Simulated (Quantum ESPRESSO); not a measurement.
# The valence band of TiS2 as photoemission sees it, part 11 of 22

Wanted: projected DOS of TiS2, weighted into photoemission and X-ray emission spectra, at several levels of theory.

Quantum ESPRESSO 7.5; DFT, PBE, plane waves, ultrasoft GBRV pseudopotentials, scalar-relativistic (the session's first sound run).

So far. Step 9 (With a Hubbard U: bands): The path shows an indirect gap of 0.53 eV (valence top at Γ, conduction bottom at L). The least direct gap is 0.99 eV. Step 10 (With PBEsol: self-consistent run): The run ends at a pressure of -3.58 GPa, with forces up to 0.29 eV/Å.

The database entry behind the starting cell is an old determination (1949), so it need not match the best structure at ambient conditions.

### 12. Projected DOS and spectra

Level of this step: DFT, PBEsol, plane waves, ultrasoft GBRV pseudopotentials, scalar-relativistic (Quantum ESPRESSO).

projwfc.x splits the states by atom and shell, which the spectra need, since each shell has its own cross section.

The input, projwfc.in:

```
&projwfc
  prefix = 'pes'
  outdir = './tmp'
  filpdos = 'pes'
  ngauss = 0
  degauss = 0.00735
  DeltaE = 0.05
  Emin = -20.28
  Emax = 19.72
/
```

Launch:

```console
$ OMP_NUM_THREADS=1 mpirun -n 4 projwfc.x -nk 4 -in projwfc.in > projwfc.out
```

What it wrote:

```text
[banner, memory and clock lines left out]
Program PROJWFC v.7.5 starts

          URL

     ./tmp/pes.save/

     IMPORTANT: XC functional enforced from input :
     Exchange-correlation= PBESOL
                           (   1   4  10   8   0   0   0)
     Any further DFT definition will be discarded
     Please, verify this is what you really want

     G-vector sticks info

     Check: negative core charge=   -0.000003

     negative rho (up, down):  1.479E-03 0.000E+00

     Gaussian broadening (read from input): ngauss,degauss=   0    0.007350

     Calling projwave ....

  Problem Sizes
  natomwfc =           18
  nbnd     =           22
  nkstot   =          131
  npwx     =         1681
  nkb      =           54

     Atomic states used for projection
     (read from pseudopotential files):

     state #   1: atom   1 (Ti ), wfc  1 (l=0 m= 1)
     state #   2: atom   1 (Ti ), wfc  2 (l=1 m= 1)
     state #   3: atom   1 (Ti ), wfc  2 (l=1 m= 2)
     state #   4: atom   1 (Ti ), wfc  2 (l=1 m= 3)
     state #   5: atom   1 (Ti ), wfc  3 (l=0 m= 1)
     state #   6: atom   1 (Ti ), wfc  4 (l=2 m= 1)
     state #   7: atom   1 (Ti ), wfc  4 (l=2 m= 2)
     state #   8: atom   1 (Ti ), wfc  4 (l=2 m= 3)
     state #   9: atom   1 (Ti ), wfc  4 (l=2 m= 4)
     state #  10: atom   1 (Ti ), wfc  4 (l=2 m= 5)
     state #  11: atom   2 (S  ), wfc  1 (l=0 m= 1)
     state #  12: atom   2 (S  ), wfc  2 (l=1 m= 1)
     state #  13: atom   2 (S  ), wfc  2 (l=1 m= 2)
     state #  14: atom   2 (S  ), wfc  2 (l=1 m= 3)
     state #  15: atom   3 (S  ), wfc  1 (l=0 m= 1)
     state #  16: atom   3 (S  ), wfc  2 (l=1 m= 1)
     state #  17: atom   3 (S  ), wfc  2 (l=1 m= 2)
     state #  18: atom   3 (S  ), wfc  2 (l=1 m= 3)

 k =   0.0000000000  0.0000000000  0.0000000000
==== e(   1) =   -49.65700 eV ====
     psi = 0.980*[#   1]+0.006*[#  12]+0.006*[#  16]+0.003*[#   5]+0.002*[#  11]
          +0.002*[#  15]
    |psi|^2 = 1.000
==== e(   2) =   -25.99208 eV ====
     psi = 0.989*[#   2]+0.004*[#  11]+0.004*[#  15]+0.001*[#  12]+0.001*[#  16]

    |psi|^2 = 0.999
==== e(   3) =   -25.94596 eV ====
     psi = 0.498*[#   3]+0.498*[#   4]
    |psi|^2 = 0.999
==== e(   4) =   -25.94596 eV ====
     psi = 0.498*[#   3]+0.498*[#   4]
    |psi|^2 = 0.999
==== e(   5) =    -6.01893 eV ====
     psi = 0.342*[#   5]+0.325*[#  11]+0.325*[#  15]+0.008*[#   1]
    |psi|^2 = 1.000
==== e(   6) =    -4.31138 eV ====
     psi = 0.492*[#  11]+0.492*[#  15]+0.009*[#   2]+0.002*[#  12]+0.002*[#  16]

    |psi|^2 = 0.996
==== e(   7) =     2.34573 eV ====
     psi = 0.390*[#  12]+0.390*[#  16]+0.117*[#   6]+0.045*[#   5]+0.021*[#  11]
          +0.021*[#  15]+0.010*[#   1]
    |psi|^2 = 0.994
==== e(   8) =     4.96639 eV ====
     psi = 0.170*[#   9]+0.170*[#  10]+0.130*[#  13]+0.130*[#  14]+0.130*[#  17]
          +0.130*[#  18]+0.062*[#   7]+0.062*[#   8]
    |psi|^2 = 0.984
==== e(   9) =     4.96639 eV ====
     psi = 0.170*[#   9]+0.170*[#  10]+0.130*[#  13]+0.130*[#  14]+0.130*[#  17]
          +0.130*[#  18]+0.062*[#   7]+0.062*[#   8]
    |psi|^2 = 0.984
==== e(  10) =     7.72114 eV ====
     psi = 0.492*[#  12]+0.492*[#  16]+0.002*[#   2]+0.002*[#  11]+0.002*[#  15]

    |psi|^2 = 0.990
==== e(  11) =     7.82128 eV ====
     psi = 0.247*[#  13]+0.247*[#  14]+0.247*[#  17]+0.247*[#  18]+0.001*[#   3]
          +0.001*[#   4]
    |psi|^2 = 0.991
==== e(  12) =     7.82128 eV ====
     psi = 0.247*[#  13]+0.247*[#  14]+0.247*[#  17]+0.247*[#  18]+0.001*[#   3]
          +0.001*[#   4]
    |psi|^2 = 0.991
==== e(  13) =     8.20326 eV ====
     psi = 0.323*[#   7]+0.323*[#   8]+0.154*[#   9]+0.154*[#  10]
    |psi|^2 = 0.957
==== e(  14) =     8.20326 eV ====
     psi = 0.323*[#   7]+0.323*[#   8]+0.154*[#   9]+0.154*[#  10]
    |psi|^2 = 0.957
==== e(  15) =     8.60527 eV ====
     psi = 0.830*[#   6]+0.058*[#  12]+0.058*[#  16]+0.004*[#   5]+0.001*[#  11]
          +0.001*[#  15]+0.001*[#   1]
    |psi|^2 = 0.953
==== e(  16) =    11.19734 eV ====
     psi = 0.156*[#   9]+0.156*[#  10]+0.118*[#  13]+0.118*[#  14]+0.118*[#  17]
          +0.118*[#  18]+0.091*[#   7]+0.091*[#   8]
    |psi|^2 = 0.968
[...]
psi = 0.156*[#   9]+0.156*[#  10]+0.118*[#  13]+0.118*[#  14]+0.118*[#  17]
          +0.118*[#  18]+0.091*[#   7]+0.091*[#   8]
[...]
psi = 0.003*[#  12]+0.003*[#  16]+0.002*[#  11]+0.002*[#  15]
[...]
psi = 0.544*[#   5]+0.136*[#  11]+0.136*[#  15]+0.039*[#  12]+0.039*[#  16]
          +0.001*[#   6]
[...]
psi = 0.048*[#   6]
[...]
k =   0.0000000000  0.0000000000  0.0748902546
[...]
psi = 0.980*[#   1]+0.007*[#  12]+0.007*[#  16]+0.003*[#   5]+0.002*[#  11]
          +0.002*[#  15]
[...]
psi = 0.989*[#   2]+0.004*[#  11]+0.004*[#  15]+0.001*[#  12]+0.001*[#  16]

[...]
psi = 0.498*[#   3]+0.498*[#   4]
[...]
psi = 0.498*[#   3]+0.498*[#   4]
[...]
psi = 0.336*[#   5]+0.326*[#  11]+0.326*[#  15]+0.008*[#   1]+0.002*[#  12]
          +0.002*[#  16]
[...]
+0.003*[#   5]
[...]
+0.025*[#  15]+0.010*[#   1]
[...]
+0.129*[#  18]+0.063*[#   7]+0.063*[#   8]
[...]
+0.129*[#  18]+0.063*[#   7]+0.063*[#   8]
[...]
+0.002*[#   2]+0.001*[#   5]
[...]
+0.001*[#   4]
[...]
+0.001*[#   4]
[...]
+0.001*[#  14]+0.001*[#  17]+0.001*[#  18]
[...]
+0.001*[#  14]+0.001*[#  17]+0.001*[#  18]
[...]
+0.006*[#  15]+0.001*[#   1]
[...]
+0.119*[#  18]+0.092*[#   7]+0.092*[#   8]
[...]
+0.119*[#  18]+0.092*[#   7]+0.092*[#   8]
[...]
psi = 0.044*[#   6]
[...]
k =   0.0000000000  0.0000000000  0.1497805092
[...]
+0.002*[#  15]
[...]
psi = 0.498*[#   3]+0.498*[#   4]
[...]
psi = 0.498*[#   3]+0.498*[#   4]
[...]
+0.006*[#  16]
[...]
+0.008*[#   2]
[...]
+0.036*[#  15]+0.009*[#   1]
[...]
+0.128*[#  18]+0.064*[#   7]+0.064*[#   8]
[...]
+0.128*[#  18]+0.064*[#   7]+0.064*[#   8]
[...]
+0.004*[#   5]+0.002*[#   2]
[...]
+0.100*[#  18]+0.097*[#   7]+0.097*[#   8]+0.006*[#  12]+0.006*[#  16]
          +0.006*[#  11]+0.006*[#  15]+0.003*[#   5]+0.002*[#   6]
[...]
k =   0.0000000000  0.0962250449  0.1497805092
[...]
+0.012*[#   6]+0.003*[#  11]+0.003*[#  15]+0.001*[#   5]
[...]
+0.008*[#  10]+0.007*[#   5]+0.004*[#  11]+0.004*[#  15]
[...]
+0.007*[#  16]+0.006*[#   5]+0.004*[#  11]+0.004*[#  15]
[...]
+0.007*[#   9]+0.007*[#  10]+0.006*[#  11]+0.006*[#  15]
[...]
+0.003*[#   5]+0.002*[#  12]+0.002*[#  16]+0.002*[#   6]
[...]
+0.003*[#  17]+0.003*[#  18]+0.003*[#   7]+0.003*[#   8]
[...]
+0.001*[#   7]+0.001*[#   8]+0.001*[#   9]+0.001*[#  10]
[...]
psi = 0.029*[#   6]+0.003*[#   9]+0.003*[#  10]+0.002*[#   5]
[...]
k =   0.0000000000  0.0962250449  0.2246707638
[...]
psi = 0.989*[#   2]+0.004*[#  11]+0.004*[#  15]
[...]
psi = 0.498*[#   3]+0.498*[#   4]
[...]
+0.029*[#   6]+0.008*[#  11]+0.008*[#  15]+0.004*[#   5]
[...]
+0.007*[#  11]+0.007*[#  15]+0.002*[#  12]+0.002*[#  16]
[...]
+0.005*[#  12]+0.005*[#  16]+0.004*[#  11]+0.004*[#  15]
[...]
k =   0.0000000000  0.0962250449 -0.2995610184
[...]
psi = 0.989*[#   2]+0.004*[#  11]+0.004*[#  15]
[...]
psi = 0.498*[#   3]+0.498*[#   4]
[...]
psi = 0.498*[#   3]+0.498*[#   4]
[...]
psi = 0.002*[#  13]+0.002*[#  14]+0.002*[#  17]+0.002*[#  18]
[...]
k =   0.0000000000  0.1924500897  0.0000000000
[...]
psi = 0.485*[#   3]+0.485*[#   4]+0.022*[#   2]+0.002*[#   5]
[...]
psi = 0.498*[#   3]+0.498*[#   4]
[...]
psi = 0.002*[#  13]+0.002*[#  14]+0.002*[#  17]+0.002*[#  18]
[...]
k =   0.0000000000  0.1924500897  0.0748902546
[...]
psi = 0.485*[#   3]+0.485*[#   4]+0.021*[#   2]+0.002*[#   5]
[...]
psi = 0.498*[#   3]+0.498*[#   4]
[...]
psi = 0.004*[#   5]+0.002*[#   7]+0.002*[#   8]
[...]
k =   0.0000000000  0.1924500897  0.1497805092
[...]
psi = 0.498*[#   3]+0.498*[#   4]
[...]
psi = 0.034*[#   6]+0.006*[#   9]+0.006*[#  10]+0.005*[#   5]
[...]
k =   0.0000000000  0.1924500897  0.2246707638
[...]
psi = 0.498*[#   3]+0.498*[#   4]
[...]
k =   0.0000000000  0.1924500897 -0.2995610184
[...]
psi = 0.498*[#   3]+0.498*[#   4]
[...]
k =   0.0000000000  0.2886751346  0.0000000000
[...]
psi = 0.015*[#   6]+0.003*[#   9]+0.003*[#  10]
[...]
k =   0.0000000000  0.2886751346  0.0748902546
[...]
k =   0.0000000000  0.2886751346  0.1497805092
[...]
k =   0.0000000000  0.2886751346  0.2246707638
[...]
k =   0.0000000000  0.2886751346 -0.2995610184
[...]
psi = 0.002*[#   5]+0.001*[#   7]+0.001*[#   8]
[...]
k =   0.0000000000  0.3849001794  0.0000000000
[...]
k =   0.0000000000  0.3849001794  0.0748902546
[...]
+0.002*[#  16]
[...]
+0.096*[#  18]+0.050*[#   6]+0.017*[#   5]+
[... cut ...]
[...]
k =  -0.0833333333  0.3367876570 -0.1497805092
[...]
+0.002*[#   4]
[...]
+0.001*[#  18]
[...]
k =  -0.0833333333  0.3367876570 -0.2246707638
[...]
+0.001*[#  17]+0.001*[#  18]
[...]
+0.003*[#   3]+0.003*[#   4]
[...]
+0.001*[#  15]
[...]
+0.011*[#  16]+0.002*[#  11]+0.002*[#  15]
[...]
+0.009*[#  16]+0.003*[#   5]
[...]
+0.032*[#  18]+0.018*[#  11]+0.018*[#  15]
[...]
+0.002*[#   8]+0.002*[#   6]+0.001*[#  11]+0.001*[#  15]
[...]
+0.013*[#  10]+0.003*[#   1]+0.002*[#   7]+0.002*[#   8]
[...]
+0.002*[#  11]+0.002*[#  12]+0.002*[#  15]+0.002*[#  16]
[...]
+0.001*[#  16]
[...]
k =  -0.0833333333  0.4330127019 -0.0748902546
[...]
+0.002*[#  12]+0.002*[#  16]+0.001*[#   5]
[...]
+0.003*[#  15]+0.001*[#   2]+0.001*[#   5]
[...]
+0.001*[#  17]+0.001*[#  18]
[...]
+0.002*[#  17]+0.002*[#  18]
[...]
+0.002*[#   1]
[...]
+0.001*[#   3]+0.001*[#   4]
[...]
+0.003*[#   3]+0.003*[#   4]+0.002*[#   1]
[...]
+0.022*[#   6]+0.004*[#  11]+0.004*[#  15]+0.003*[#   5]
[...]
+0.002*[#   4]
[...]
+0.018*[#  18]+0.011*[#   5]+0.008*[#  11]+0.008*[#  15]
[...]
+0.007*[#  16]
[...]
+0.010*[#  12]+0.010*[#  16]+0.001*[#  11]+0.001*[#  15]
[...]
+0.003*[#  11]+0.003*[#  15]+0.002*[#   5]
[...]
+0.015*[#  11]+0.015*[#  15]+0.007*[#   6]+0.004*[#   5]
[...]
+0.002*[#  11]+0.002*[#  15]+0.001*[#   9]+0.001*[#  10]
[...]
+0.012*[#  12]+0.012*[#  16]+0.011*[#   9]+0.011*[#  10]+0.007*[#  11]
          +0.007*[#  15]+0.005*[#   7]+0.005*[#   8]+0.004*[#   6]+0.003*[#   1]

    |psi|^2 = 0.341
==== e(  20) =    16.01782 eV ====
     psi = 0.017*[#   6]+0.010*[#   9]+0.010*[#  10]+0.008*[#   5]+0.002*[#   7]
          +0.002*[#   8]+0.001*[#  13]+0.001*[#  14]+0.001*[#  17]+0.001*[#  18]

    |psi|^2 = 0.057
==== e(  21) =    17.14472 eV ====
     psi = 0.087*[#   5]+0.009*[#  13]+0.009*[#  14]+0.009*[#  17]+0.009*[#  18]
          +0.005*[#  12]+0.005*[#  16]+0.003*[#   6]+0.003*[#  11]+0.003*[#  15]
          +0.002*[#   7]+0.002*[#   8]+0.001*[#   1]+0.001*[#   9]+0.001*[#  10]

    |psi|^2 = 0.147
==== e(  22) =    17.98189 eV ====
     psi = 0.136*[#   5]+0.014*[#  12]+0.014*[#  16]+0.008*[#  13]+0.008*[#  14]
          +0.008*[#  17]+0.008*[#  18]+0.005*[#  11]+0.005*[#  15]+0.004*[#   7]
          +0.004*[#   8]+0.003*[#   6]+0.002*[#   1]+0.001*[#   9]+0.001*[#  10]

    |psi|^2 = 0.222

 k =  -0.0833333333  0.4330127019 -0.1497805092
==== e(   1) =   -49.64630 eV ====
     psi = 0.981*[#   1]+0.003*[#  13]+0.003*[#  14]+0.003*[#  17]+0.003*[#  18]
          +0.002*[#  12]+0.002*[#  16]+0.001*[#   5]
    |psi|^2 = 1.000
==== e(   2) =   -26.05678 eV ====
     psi = 0.491*[#   3]+0.491*[#   4]+0.004*[#  12]+0.004*[#  16]+0.003*[#  11]
          +0.003*[#  15]+0.001*[#   2]+0.001*[#   5]
    |psi|^2 = 0.999
==== e(   3) =   -25.97666 eV ====
     psi = 0.489*[#   3]+0.489*[#   4]+0.015*[#   2]+0.001*[#  13]+0.001*[#  14]
          +0.001*[#  17]+0.001*[#  18]
    |psi|^2 = 0.999
==== e(   4) =   -25.96908 eV ====
     psi = 0.973*[#   2]+0.008*[#   3]+0.008*[#   4]+0.002*[#  13]+0.002*[#  14]
          +0.002*[#  17]+0.002*[#  18]
    |psi|^2 = 0.999
==== e(   5) =    -4.53451 eV ====
     psi = 0.429*[#  11]+0.429*[#  15]+0.091*[#   5]+0.007*[#  12]+0.007*[#  16]
          +0.005*[#  13]+0.005*[#  14]+0.005*[#  17]+0.005*[#  18]+0.004*[#   3]
          +0.004*[#   4]+0.002*[#   1]+0.001*[#   7]+0.001*[#   8]+0.001*[#
```

It took 1.6 s on 4 MPI ranks of Intel Xeon Platinum 8488C (Sapphire Rapids), shared host; 6 s of CPU time.

Numbers from this step:

| Property | Result |
| --- | --- |
| zero of energy | Fermi level |
| share of occupied states in no projected shell | 0.012 of the occupied states in the window |
| DOS at the Fermi level | 0.4823 states/eV/cell |

The two runs compared:

| quantity | this run | base run | difference |
| --- | --- | --- | --- |
| DOS at the Fermi level (states/eV/cell) | 0.4823 | 0.4293 | 0.0530 |

(Continued in part 12 of 22.)

[Logs are printed without paths, hosts, clocks, repeated set-up lines and the standing remarks that a program may print on its own settings, such as how far it seeks lower states.]

[Hosts, paths, dates, database ids (printed as entryN), source tags and the programs' standing remarks are cut or masked in the printed files.]

[Maps of the electrostatic potential energy from the unnamed code leave out the sawtooth potential of an applied field or a dipole correction, so their vacuum need not be flat; work functions include it.]

[Peak lists hold at most the 14 tallest peaks of each spectrum; further lines can be left out.]
